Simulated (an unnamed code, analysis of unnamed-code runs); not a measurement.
## Formation energy and levels of the self-interstitial Si_i (4-fold void) in SiC (F-43m)

Charge states of Si_i (4-fold void) in SiC (F-43m), set against the band edges. Model: a cell of 54 host atoms with 1 Si put in.

Calculated with the unnamed code; place-levels on PBE runs: charge-transition levels and formation energies with image-charge correction and potential alignment at the atomic sites; PAW set soft_1.

**Measured values to reproduce.**

“Insight into the structural, elastic and electronic properties of a new orthorhombic 6O-SiC polytype” (2020, pmc:7200658) quotes from earlier work for SiC, cubic 3C zincblende (literature value): band gap (indirect gap) 2.4 eV [literature value; measurement temperature and method not stated].

## 1. Set-up

The cell holds 55 atoms: 28 Si and 27 C. Its edges and angles: a = 9.290 Å, b = 9.290 Å, c = 9.290 Å, α = 60.0°, β = 60.0°, γ = 60.0°. It derives from SiC (space group F-43m). Nearest the centre at fractional (0.250, 0.917, 0.250): Si55 at 0.00 Å, Si21 at 1.90 Å, Si19 at 1.90 Å, Si3 at 1.90 Å, Si33 at 1.90 Å, C20 at 2.19 Å, C4 at 2.19 Å, C2 at 2.19 Å.

Structure file:

```xyz
55
Lattice="0.0000 6.5691 6.5691 6.5691 0.0000 6.5691 6.5691 6.5691 0.0000" Properties=species:S:1:pos:R:3 pbc="T T T"
Si    0.0000    0.0000    0.0000
C     1.0948    1.0948    1.0948
Si    2.1897    2.1897    0.0000
C     3.2845    3.2845    1.0948
Si    4.3794    4.3794    0.0000
C     5.4742    5.4742    1.0948
Si    2.1897    0.0000    2.1897
C     3.2845    1.0948    3.2845
Si    4.3794    2.1897    2.1897
C     5.4742    3.2845    3.2845
Si    6.5691    4.3794    2.1897
C     7.6639    5.4742    3.2845
Si    4.3794    0.0000    4.3794
C     5.4742    1.0948    5.4742
Si    6.5691    2.1897    4.3794
C     7.6639    3.2845    5.4742
Si    8.7588    4.3794    4.3794
C     9.8536    5.4742    5.4742
Si    0.0000    2.1897    2.1897
C     1.0948    3.2845    3.2845
Si    2.1897    4.3794    2.1897
C     3.2845    5.4742    3.2845
Si    4.3794    6.5691    2.1897
C     5.4742    7.6639    3.2845
Si    2.1897    2.1897    4.3794
C     3.2845    3.2845    5.4742
Si    4.3794    4.3794    4.3794
C     5.4742    5.4742    5.4742
Si    6.5691    6.5691    4.3794
C     7.6639    7.6639    5.4742
Si    4.3794    2.1897    6.5691
C     5.4742    3.2845    7.6639
Si    6.5691    4.3794    6.5691
C     7.6639    5.4742    7.6639
Si    8.7588    6.5691    6.5691
C     9.8536    7.6639    7.6639
Si    0.0000    4.3794    4.3794
C     1.0948    5.4742    5.4742
Si    2.1897    6.5691    4.3794
C     3.2845    7.6639    5.4742
Si    4.3794    8.7588    4.3794
C     5.4742    9.8536    5.4742
Si    2.1897    4.3794    6.5691
C     3.2845    5.4742    7.6639
Si    4.3794    6.5691    6.5691
C     5.4742    7.6639    7.6639
Si    6.5691    8.7588    6.5691
C     7.6639    9.8536    7.6639
Si    4.3794    4.3794    8.7588
C     5.4742    5.4742    9.8536
Si    6.5691    6.5691    8.7588
C     7.6639    7.6639    9.8536
Si    8.7588    8.7588    8.7588
C     9.8536    9.8536    9.8536
Si    7.6639    3.2845    7.6639
```

The host's dielectric constants go in as inputs: 7.06 for the electrons alone, 10.43 with the ions, computed on the host (DFPT, PBEsol, on the r2SCAN cell), and a cell off the functional's own equilibrium shifts the ionic part.

The cell's shortest repeat is 9.3 Å.

## 2. The runs of each charge state

A transition level is the Fermi level at which two charge states cost the same, so each charge needs its own total energy, at its own relaxed structure.

Each atom starts 0.05 Å or so off its site in a random direction: a symmetric start keeps its symmetry, and would miss off-centre moves and Jahn–Teller distortions. Forces are taken at the zone centre alone. The cell holds 1 electron fewer than the neutral one, with a uniform background that keeps it neutral on the whole. The electron count is odd, so at least one spin is unpaired; this run locks the moment at 1 μB.

The sampling was tested on the host first: at the k-points planned (1x1x1 Gamma-centred) its energy lies 0.250 eV an atom from the dense-mesh value, so the final energies take a denser sampling.

One state's input; the others differ in charge, spin, start and seed, and in occupations where the table says so.

qp1_M1.relax_smeared/input.yaml reads:

```yaml
crystal:
  lattice:
    - [0.0, 2.18969493, 2.18969493]
    - [2.18969493, 0.0, 2.18969493]
    - [2.18969493, 2.18969493, 0.0]
  atoms:
    - { symbol: Si, position: [0.0, 0.0, 0.0] }
    - { symbol: C, position: [0.25, 0.25, 0.25] }
  supercell: [3, 3, 3]
  defects: [{ interstitial: { symbol: Si, position: [0.25, 0.916667, 0.25] } }]
total_charge: 1
basis:
  ecutwfc: 420
  xc_grid: 2
hamiltonian:
  xc: pbe
  pseudopotentials: { kind: paw, paw: { folder: soft_1 } }
kpoints:
  mp_grid: { grid: [1, 1, 1] }
magnetization:
  spin_polarized: true
  initial_magnetization: 1
  spin_locking: { lock_magnetization: hard }
scf:
  occupations: { method: fermi_dirac, width: 0.01 }
  max_iter: 60
output:
  forces: true
  charged_corrections: { epsilon: 7.06, static_epsilon: 10.43 }
relax:
  f_tol: 0.01
  max_steps: 80
  random_displacement: { amplitude: 0.05, seed: 4354 }
checkpoint:
  write: "../qp1_M1.relax_smeared.run"
  compress: false
  write_wavefunctions: true
  write_every: 100000
```

Command:

```bash
$ dft run input.yaml --threads 4 --pin off --max-ram 7536MiB --backend cpu --events-out ev --progress --plain --runs-dir out
```

The relaxed structure is kept and the sampling changed to a 2×2×2 shifted mesh.

The run of this state that the levels use, under PBE:

qp1_M1.point/input.yaml reads:

```yaml
crystal:
  checkpoint: "../qp1_M1.relax_smeared.run"
  host: checkpoint
total_charge: 1
basis:
  ecutwfc: 420
  xc_grid: 2
hamiltonian:
  xc: pbe
  pseudopotentials: { kind: paw, paw: { folder: soft_1 } }
kpoints:
  mp_grid: { grid: [2, 2, 2], shift: [0.5, 0.5, 0.5] }
magnetization:
  spin_polarized: true
  initial_magnetization: 1
  spin_locking: { lock_magnetization: hard }
scf:
  occupations: { method: fermi_dirac, width: 0.01 }
  max_iter: 60
output:
  forces: true
  eigenvalues: true
  charged_corrections:
    epsilon: 7.06
    static_epsilon: 10.43
    defect_position: [0.25, 0.916667, 0.25]
  eigenstates: { localisation: true }
  populations: true
  efg: {}
  band_densities: [{ bands: [v1, v1] }, { bands: [c1, c1] }]
  write_density: true
  write_potential: true
  volumetric_format: npy
  elf: true
checkpoint:
  read: "../qp1_M1.relax_smeared.run"
  write: "../qp1_M1.point.run"
  compress: false
  write_wavefunctions: false
  write_every: 100000
```

Relaxations under PBE at the zone centre alone; times on 4 threads of Arm Neoverse N1, shared host:

```
charge  moment (μB)  occupations    outcome  steps  largest displacement against the far atoms (Å)  time
     0            0  fermi-dirac  converged     15                                            1.13  60 s
    +1            1  fermi-dirac  converged     11                                            1.13  97 s
```

Single points under PBE at a 2×2×2 shifted mesh; times on 4 threads of Arm Neoverse N1, shared host:

```
charge  moment (μB)  occupations    outcome     time
     0            0  fermi-dirac  converged     52 s
    +1            1  fermi-dirac  converged  2.3 min
```

Distances (Å) from Si55 to the nearest atoms after relaxation with PBE:

```
charge  moment (μB)      1.      2.      3.       4.       5.       6.
     0            0  C 1.77  C 1.97  C 1.97  Si 2.12  Si 2.24  Si 2.37
    +1            1  C 1.76  C 1.93  C 1.93  Si 2.12  Si 2.26  Si 2.41
```

## 3. place-levels, PBE

A charged cell interacts with its images and the background, and its potential has another zero than the host's. place-levels removes the first by a point-charge model, screened by the static dielectric constant since the ions have relaxed around the charge, and the second by comparing potentials at atoms far from the defect.

The host is a run of the defect-free crystal in the same cutoffs, grids and k-points, so that basis and sampling errors cancel in part in the differences. Its band edges come from a run of the primitive cell that searches the zone for them. Chemical potentials are energies per atom of Si (diamond), run with the same functional and cutoff.

levels.point.yaml reads:

```yaml
host:
  run: host.point.run
  levels_from: { run: edges.point.run }
states: [q0.point.run, qp1_M1.point.run]
geometry_from:
  q0.point.run: q0.relax_smeared.run
  qp1_M1.point.run: qp1_M1.relax_smeared.run
chemical_potentials:
  Si:
    energy: -635.811046
    dataset: <sha256 of the dataset>
epsilon: 7.06
static_epsilon: 10.43
vertical:
  - { from: qp1_M1.point.run, to: qp1_M1.point_neutral.run }
```

Command:

```bash
$ dft place-levels levels.point.yaml -- --threads 4 --pin off --max-ram 7536MiB
```

Numbers of over 12 decimals in the logs are rounded to 6 here.

What it wrote:

```text
(+1/0) 1.120 eV above the valence edge, 0.253 eV under the conduction edge
formation energy of charge +1: +7.957 eV with the Fermi level at the valence edge
formation energy of charge 0: +9.078 eV with the Fermi level at the valence edge
vertical +1 to 0: no energy, since no alignment is typed
  the change from vertical[0].from (qp1_M1.point.run) to vertical[0].to (qp1_M1.point_neutral.run): by its potential at epsilon 7.06 it stands at 0.271 0.940 0.429, with an rms radius of about 3.1 Å (1.5 1.5 2.2 Å across the planes of the cell's vectors); [...]
  edges by pbe of host.levels_from (edges.point.run), its mesh sampled to repeats of 34.06 Å (the valence edge +0.095 eV and the conduction edge -0.467 eV from those of the host's own run), gap 1.373 eV; the host is sampled to repeats of 18.58 Å
  the defect's cells are sampled to repeats of 18.58 Å, like sampling
  charge +1: -24590.5508 eV with its correction of +0.528 eV, at epsilon 10.43, aligned at sites: +0.2873 eV, mean over 24 atomic sites at or beyond 4.65 Å from the defect at [0.2500, 0.9167, 0.2500], with +0.000000 for the charge's moments and without [...]
  charge 0: +0.000 eV for its dipole among its images, +0.000 omitted
  of states[1] (qp1_M1.point.run): it parts from the run at its places by a charge that spreads by about 2.2 Å along one vector (1.3 Å or more is wide), by its potential at epsilon 7.06, taken for that of held ions (one typed too small widens it), where the [...]
  of vertical[0].from (qp1_M1.point.run): its moments are held at its close (magnetization.spin_locking), by a field of 0.064 eV a Bohr magneton, and its energy and levels are of the state that this holds: a run that lets them go can end lower; [...]
```

The job ended after 0.42 s (4 threads of Arm Neoverse N1, shared host).

Levels between the charges placed, in eV above the valence top:

```
     gap (eV)  (+1/0)
PBE      1.37    1.12
```

Corrections by state:

```
charge  moment (μB)  image terms and alignment (eV)  band filling (eV)  ε used  over the lowest of its charge, as the program ranks them, band filling apart (eV)
    +1          1.0                           0.528                  -   10.43                                                                              0.000
     0          0.0                           0.000                  -       -                                                                              0.000
```

The charged structures listed were also run neutral, and place-levels reads from each pair, by the potential or the spins, how wide the charge is by which they differ; that can be the carrier of either run.

```
charge  rms radius (Å)  spread where it is widest against the cell (Å)  wide from (Å)  reading
    +1             3.1                                            2.22           1.31     wide
```

The neutral runs of these pairs need not share the spin of the lowest neutral state, and very wide values only mean spread over the cell.

From the program's caveats on the states, each cut to its opening words:

- charge +1 (1 μB): it parts from the run at its places by a charge that spreads by about 2.2 Å along one vector (1.3 Å or more is wide), by its potential at epsilon 7.06, taken [...]
- charge +1 (1 μB): its alignment with the host at atomic sites is doubtful: the mean over the far sites moves by -0.0521 eV from their farther parts to their nearer, more than [...]
- charge +1 (1 μB): the host's ions (past the first shell or, of a walk that freed a part, those that it held) aren't shown at rest: they stand up to 0.209 Å off their sites, 2.90 [...]
- charge +1 (1 μB): its moments are held at its close (magnetization.spin_locking), by a field of 0.064 eV a Bohr magneton, and its energy and levels are of the state that this [...]

Chemical potentials of the elements' reference phases, run alike. Formation energies (elemental references), with the Fermi level at the valence top and at the conduction bottom (gap 1.37 eV):

```
charge  at valence top (eV)  at conduction bottom (eV)  correction included (eV)
    +1                 7.96                       9.33                      0.53
     0                 9.08                       9.08                      0.00
```

Fermi level (eV), lowest formation energy (eV) and a bar from the least value:
```
     0.00       7.96 
     0.12       8.08 ###
     0.25       8.21 #######
     0.37       8.33 ##########
     0.50       8.46 #############
     0.62       8.58 #################
     0.75       8.71 ####################
     0.87       8.83 #######################
     1.00       8.96 ###########################
     1.12       9.08 ##############################
     1.25       9.08 ##############################
     1.37       9.08 ##############################
```

## 4. Outcome

| Quantity | Value |
| --- | --- |
| gap of the host | 1.37 eV (PBE) |
| level (plus 1/0) | 1.12 eV above the valence top |
| lowest of the charges placed, just above the valence top (0.02 eV) | +1 |
| lowest of the charges placed, just below the conduction bottom (0.02 eV) | 0 |
| lowest formation energy at mid-gap of the charges run, elemental references | 8.64 eV |

**Reading.** Of the charges placed (0 and +1), the lowest changes at 1.12 eV (+1/0) above the valence top, in a gap of 1.37 eV. (+1/0) lies nearer to a band edge than the share of the finite-size correction in it (0.53 eV), and that correction holds for a localised charge alone. Charges above +1 and below 0 were not placed, so these runs say nothing of levels that involve them. States placed: +1 at 1 μB; 0 at 0 μB. Other spin states or structures, where not listed, weren't placed. The program doubts the alignment of potentials for at least one state, a sign that the cell is small. Keep in mind: PBE makes the gap too small and tends to spread out bound carriers; force components of up to 0.59 eV/Å remain in a run at the final settings.

Comparison with the measured values:

| quantity | measured | PBE |
| --- | --- | --- |
| band gap (least gap of the host) (eV) | 2.4 | 1.37 (-1.03 eV) |

Measured values from pmc:7200658 (2020).

**Verdict.** The band gap is off by -1.03 eV: a clear miss. Local and semilocal functionals usually give gaps below the measured ones. Zero-point and thermal motion shift the measured gap.

[Logs are printed without paths, hosts, clocks, repeated set-up lines and the standing remarks that a program may print on its own settings, such as how far it seeks lower states.]

[Hosts, paths, dates, database ids (printed as entryN), source tags and the programs' standing remarks are cut or masked in the printed files.]

[Where a table of states has a column of steps, it counts the stored structures, which are thinned; the runs took as many ionic steps or more.]

[A defect's name tells the site on which it was built; relaxed atoms can leave that site.]

[For some hosts the program warned that the k-mesh of the response run may be too coarse for force constants and the static dielectric constant; such warnings are not shown here.]
